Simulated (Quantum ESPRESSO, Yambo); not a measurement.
# Quasiparticle gap of BP (P6_3mc) in Yambo, part 3 of 3

Aim: the G0W0 gap of BP (P6_3mc) on LDA, step by step.

Quantum ESPRESSO 7.5 and Yambo 5.3.0; LDA and many-body steps on it, plane waves. Known limits of the many-body steps: not at the basis limit; coarse k mesh.

So far. Step 3 (Bands along the symmetry lines): The gap is 0.925 eV, as in the run before at this level. Step 4 (Empty states on the mesh, 6×6×4 mesh, 76 bands): On this mesh the gap is 0.925 eV.

## 6. Screening and self-energy, 6×6×4 mesh, 76 bands, screening to 122.5 eV

Now the one-shot GW correction: screening in the RPA, then the self-energy of the levels asked for.

This step: G0W0 on LDA, plane waves, norm-conserving pseudopotentials.

Input file gw1.in:

```
HF_and_locXC
gw0
dyson
ppa
em1d
rim_cut
RandQpts= 1000000
RandGvec= 1 RL
EXXRLvcs= 68 Ry
VXCRLvcs= 272 Ry
Chimod= "HARTREE"
% BndsRnXp
 1 | 76 |
%
NGsBlkXp= 9 Ry
% LongDrXp
 1 | 1 | 1 |
%
% GbndRnge
 1 | 76 |
%
DysSolver= "n"
ExtendOut
PPAPntXp= 27.21138 eV
% QPkrange
 1 | 24 | 4 | 13 |
%
```

Launch:

```sh
> OMP_NUM_THREADS=1 mpirun -n 4 yambo -F gw1.in -J gw1 -C gw1 > gw1.log
```

Output:

```text
 Yambo, version 5.3.0

 [02] CORE Variables Setup
 =========================

  [... cell, symmetries and grids as in the set-up ...]

  [02.05] Energies & Occupations
  ==============================

  [X] === General ===
  [X] Electronic Temperature                        :  0.000000  0.000000 [eV K]
  [X] Bosonic    Temperature                        :  0.000000  0.000000 [eV K]
  [X] Finite Temperature mode                       : no
  [X] El. density                                   :  0.34356E+24 [cm-3]
  [X] Fermi Level                                   :  9.373472 [eV]

  [X] === Gaps and Widths ===
  [X] Conduction Band Min                           :  0.924998 [eV]
  [X] Valence Band Max                              :  0.000000 [eV]
  [X] Filled Bands                                  :   8
  [X] Empty Bands                                   :    9   76
  [X] Direct Gap                                    :  2.729510 [eV]
  [X] Direct Gap localized at k                     :  1
  [X] Indirect Gap                                  :  0.924998 [eV]
  [X] Indirect Gap between kpts                     :   1  19
  [X] Last valence band width                       :  4.813352 [eV]
  [X] 1st conduction band width                     :  2.849496 [eV]

 [03] Transferred momenta grid and indexing
 ==========================================

 IBZ Q-points                                      :  24
 BZ  Q-points                                      :  144

 K/Q-points units:
 rlu = crystal or reduced units; cc = cartesian coordinates; iku = interal k-units

 Q [ 1]         [rlu]:  0.000000  0.000000  0.000000
 Q [ 2]         [rlu]:  0.000000  0.000000  0.250000
 Q [ 3]         [rlu]:  0.000000  0.000000 -0.500000
 Q [ 4]         [rlu]: -0.21302E-16  0.16667       0.0000
 Q [ 5]         [rlu]: -0.21302E-16  0.16667      0.25000
 Q [ 6]         [rlu]: -0.21302E-16  0.16667     -0.50000
 Q [ 7]         [rlu]: -0.42605E-16  0.33333       0.0000
 Q [ 8]         [rlu]: -0.42605E-16  0.33333      0.25000
 Q [ 9]         [rlu]: -0.42605E-16  0.33333     -0.50000
 Q [10]         [rlu]:  0.63907E-16 -0.50000       0.0000
     [... 12 further rows ...]
 Q [23]         [rlu]:  0.42605E-16 -0.33333      0.25000
 Q [24]         [rlu]: -0.166667 -0.333333  0.250000

 [04] Coloumb potential Random Integration (RIM)
 ===============================================

  [04.01] RIM initialization
  ==========================

  * Diagonal components only detected *

  8 x (sBL volume)        :  0.043849 [a.u.]
  sBZ random points       :  1000000
  Points outside the sBZ  :   7980387
  RL volume               :  0.789274 [a.u.]
  Integrated volume       :  0.791214 [a.u.]

  [04.02] RIM integrals
  =====================

  Gamma point sphere radius             :  0.063964 [a.u.]
  Points outside the sphere             :   800056
  [Int_sBZ(q=0) 1/q^2]*(Vol_sBZ)^(-1/3) =:  7.692461
                                 should be <:  7.795600

  Summary of Coulomb integrals for non-metallic bands |Q|[au] RIM/Bare

  Q [1] 0.100000E-4 0.986770 * Q [2] 0.157130 0.983800
  Q [4] 0.200696 1.089772 * Q [5] 0.254889 1.048005
  Q [22] 0.254889 1.047014 * Q [3] 0.314260 1.005531
  Q [13] 0.347615 1.032401 * Q [6] 0.372878 1.013889
  Q [14] 0.381479 1.024665 * Q [7] 0.401391 1.024728
  Q [23] 0.431051 1.019655 * Q [8] 0.431051 1.020052
  Q [15] 0.468610 1.013570 * Q [9] 0.509779 1.012524
  Q [16] 0.530991 1.015258 * Q [24] 0.553752 1.013119
  Q [17] 0.553752 1.013489 * Q [10] 0.602087 1.012158
  Q [18] 0.617017 1.010210 * Q [11] 0.622253 1.011014
  Q [12] 0.679167 1.008954 * Q [19] 0.695230 1.009963
  Q [20] 0.712765 1.009290 * Q [21] 0.762957 1.007970

 [05] Dipoles
 ============

  [05.01] Setup: observables and procedures
  =========================================

  [WARNING] [x,Vnl] slows the Dipoles computation. To neglect it rename the ns.kb_pp file

 [06] Dynamic Dielectric Matrix (PPA)
 ====================================

 [WR./gw1//ndb.pp]---------------------------------------------------------------
  Brillouin Zone Q/K grids (IBZ/BZ)                :   24  144   24  144
  RL vectors                                       :   3887 [WF]
  Coulomb cutoff potential                         : none
  Electronic Temperature                           :  0.000000 [K]
  Bosonic    Temperature                           :  0.000000 [K]
  PPA    diel. fun.  energies                      : Slater exchange(X)+Perdew & Wang(C)
  wavefunctions                                    : Slater exchange(X)+Perdew & Wang(C)
  Global Gauge                                     : length
  X matrix size                                    :  147
  X band range                                     :    1   76
  X e/h energy range                               : -1.000000 -1.000000 [eV]
  X Time ordering                                  : R
  X Hxc Kernel                                     : HARTREE
  X Drude frequency                                :  0.000000  0.000000
  X poles                                          :  100.0000 [o/o]
  RL vectors in the sum                            :   3887
  [r,Vnl] included                                 : yes
  Field direction                                  :  0.577350E-5  0.577350E-5  0.577350E-5
  BZ energy Double Grid                            : no
  BZ energy DbGd points                            : 0
  BZ Q point size factor                           : -1.000000
  X Optical Averaged directions                    : none

 [07] Local Exchange-Correlation + Non-Local Fock
 ================================================

 [VXC] Plane waves :  23789
 [EXS] Plane waves :  2985

 QP @ state[ 1 ] K range:   1  24
 QP @ state[ 1 ] b range:   4  13

 [xc] Functional : Slater exchange(X)+Perdew & Wang(C)
 [xc] LIBXC used to calculate xc functional
  PP Number of Atomic Species                      :  2
  NLCC RL compoments                               :  23789
  PP Number of Atomic Species                      :  2
  NLCC RL compoments                               :  23789

 [xc] E_xc :  -5.612674 [Ha]
      E_xc :  -11.22535 [Ry]

  Local XC kind (lXC) : Slater exchange(X)+Perdew & Wang(C)
  Non-Local XC kind (nlXC) : Hartree-Fock

  Corrections @ K [1] :  [eV]
 <4|nlXC|4> = -15.44233  0.36514E-17 <4|lXC|4> = -12.94601  0.56645E-15
 <5|nlXC|5> = -15.44228 -0.11110E-16 <5|lXC|5> = -12.94601  0.18882E-15
 <6|nlXC|6> = -14.74684  0.10071E-16 <6|lXC|6> = -13.14707  0.18882E-15
 <7|nlXC|7> = -14.97575 -0.12686E-16 <7|lXC|7> = -13.34359 -0.18882E-15
 <8|nlXC|8> = -14.97570  0.38562E-17 <8|lXC|8> = -13.34359  0.000000
 <9|nlXC|9> = -7.160091  0.18038E-18 <9|lXC|9> = -11.84206  0.18882E-15
 <10|nlXC|10> = -7.160185 -0.45564E-17 <10|lXC|10> = -11.84206  0.18882E-15
 <11|nlXC|11> = -7.241878  0.75254E-18 <11|lXC|11> = -12.02918  0.18882E-15
 <12|nlXC|12> = -7.130416 -0.24372E-17 <12|lXC|12> = -12.15918 -0.94408E-16
 <13|nlXC|13> = -6.450798  0.12100E-17 <13|lXC|13> = -12.15002  0.000000

  Corrections @ K [2] :  [eV]
[...]
Corrections @ K [3] :  [eV]
[...]
Corrections @ K [4] :  [eV]
[...]
Corrections @ K [5] :  [eV]
[...]
[... 18 further k-points ...]
  Corrections @ K [24] :  [eV]
[...]
<9|nlXC|9> = -6.455125 -0.36027E-18 <9|lXC|9> = -11.16481  0.47204E-16
 <10|nlXC|10> = -6.334334 -0.10055E-17 <10|lXC|10> = -11.51075 -0.44254E-17
 <11|nlXC|11> = -6.335507  0.51879E-18 <11|lXC|11> = -11.56375 -0.28323E-15
 <12|nlXC|12> = -6.284907  0.43158E-19 <12|lXC|12> = -12.02863 -0.70806E-16
 <13|nlXC|13> = -6.074610 -0.82385E-19 <13|lXC|13> = -11.84387 -0.35403E-16

  [07.01] Hartree-Fock occupations report
  =======================================

  [Hartree-Fock] === General ===
  [Hartree-Fock] Electronic Temperature             :  0.000000  0.000000 [eV K]
  [Hartree-Fock] Bosonic    Temperature             :  0.000000  0.000000 [eV K]
  [Hartree-Fock] Finite Temperature mode            : no
  [Hartree-Fock] El. density                        :  0.34356E+24 [cm-3]
  [Hartree-Fock] Fermi Level                        :  9.373472 [eV]

  [Hartree-Fock] === Gaps and Widths ===
  [Hartree-Fock] Conduction Band Min                :  5.216581 [eV]
  [Hartree-Fock] Valence Band Max                   : -1.632119 [eV]
  [Hartree-Fock] Filled Bands                       :   8
  [Hartree-Fock] Empty Bands                        :    9   76
  [Hartree-Fock] Direct Gap                         :  9.043594 [eV]
  [Hartree-Fock] Direct Gap localized at k          :  1
  [Hartree-Fock] Indirect Gap                       :  6.848700 [eV]
  [Hartree-Fock] Indirect Gap between kpts          :   1  19
  [Hartree-Fock] Last valence band width            :  6.663032 [eV]
  [Hartree-Fock] 1st conduction band width          :  3.541409 [eV]

 [08] Dyson equation: Newton solver
 ==================================

  [08.01] G0W0 (W PPA)
  ====================

  [  GW  ] Bands range     :    1   76
  [GW/PPA] G damping       :  0.100000 [eV]

  QP @ state[ 1 ] K range:   1  24
  QP @ state[ 1 ] b range:   4  13

   Sc/G bands                                       :    1   76
   Sc/G damping                                     :  0.100000 ev
   Sc bands terminator                              : no
   Sx RL components                                 :  2985

   QP @ state[ 1 ] K range                          :   1  24
   QP @ state[ 1 ] b range                          :   4  13
   GF energies kind                                 : Slater exchange(X)+Perdew & Wang(C)
   GF WF`s kind                                     : Slater exchange(X)+Perdew & Wang(C)
   Xs energies kind                                 : Slater exchange(X)+Perdew & Wang(C)
   Xs WF`s kind                                     : Slater exchange(X)+Perdew & Wang(C)

 [11] Game Over & Game summary
```

This step gave:

```
G0W0 gap on the mesh                         : 1.700 eV
starting gap on the mesh                     : 0.9250 eV
k of the valence top                         : 0, 0, 0
k of the conduction bottom                   : 0.3333, 0.3333, 0
least direct G0W0 gap on the computed points : 3.555 eV
Z at the valence top                         : 0.7968
Z at the conduction bottom                   : 0.8159
```

The gap on the mesh goes from 0.92 eV to 1.70 eV, a correction of +0.77 eV.

Limits: finite bands, cutoff and mesh; coarse k mesh. v1 is the top filled band, c1 the lowest empty one. Levels before and after the correction, in eV, zero at the valence-band top of each column:

```tsv
	conduction bottom	valence top
Kohn-Sham	0.92	0.00
G0W0	1.70	0.00
```

```tsv
	level	energy (eV)
Kohn-Sham	Γ v3	-0.437
Kohn-Sham	Γ v2-v1	0.000
Kohn-Sham	Γ c1-c2	2.730
Kohn-Sham	Γ c3	3.175
Kohn-Sham	(0.333 0.333 0) v3-v2	-5.023
Kohn-Sham	(0.333 0.333 0) v1	-4.813
Kohn-Sham	(0.333 0.333 0) c1	0.925
Kohn-Sham	(0.333 0.333 0) c2-c3	7.272
G0W0	Γ v3	-0.447
G0W0	Γ v2-v1	0.000
G0W0	Γ c1-c2	3.555
G0W0	Γ c3	4.027
G0W0	(0.333 0.333 0) v3-v2	-5.251
G0W0	(0.333 0.333 0) v1	-5.043
G0W0	(0.333 0.333 0) c1	1.700
G0W0	(0.333 0.333 0) c2-c3	8.334
```

## 7. Where the time went

Times are wall times on the hardware named with each run, good to a factor of about two.

```tsv
step	time	memory (GiB)
ground state	4.3 s	0.23
bands along the symmetry lines	4.9 s	0.21
empty states on the mesh	9 s	0.27
```

## 8. Summary of results

| Property | Result |
| --- | --- |
| LDA gap | 0.92 eV, indirect |
| G0W0 gap on the mesh | 1.70 eV |
| GW settings | 6×6×4 mesh, 76 bands, screening to 122.5 eV, Godby-Needs plasmon pole |
| known limits | not at the basis limit; coarse k mesh |

G0W0 moves the gap on the mesh from 0.92 eV to 1.70 eV (+0.77 eV), with Z of 0.80 and 0.82 at the edges. The dearest step here is «screening and self-energy». Bands and cutoff are finite, so the gap is not at the basis limit. The miss can reach some tenths of an eV and take either sign; the mesh is an error of its own. The 6×6×4 mesh is coarse for this cell, which bears on the long-range parts of exchange and screening.

[Paths, hosts, dates, memory and timing lines, banners, echoed tables and standing remarks are left out of the program output.]

[Logs are printed without paths, hosts, clocks, repeated set-up lines and the standing remarks that a program may print on its own settings, such as how far it seeks lower states.]

[Runs of the session that timed out or met a known fault of the program may be left out.]

[Hosts, paths, dates, database ids (printed as entryN), source tags and the programs' standing remarks are cut or masked in the printed files.]
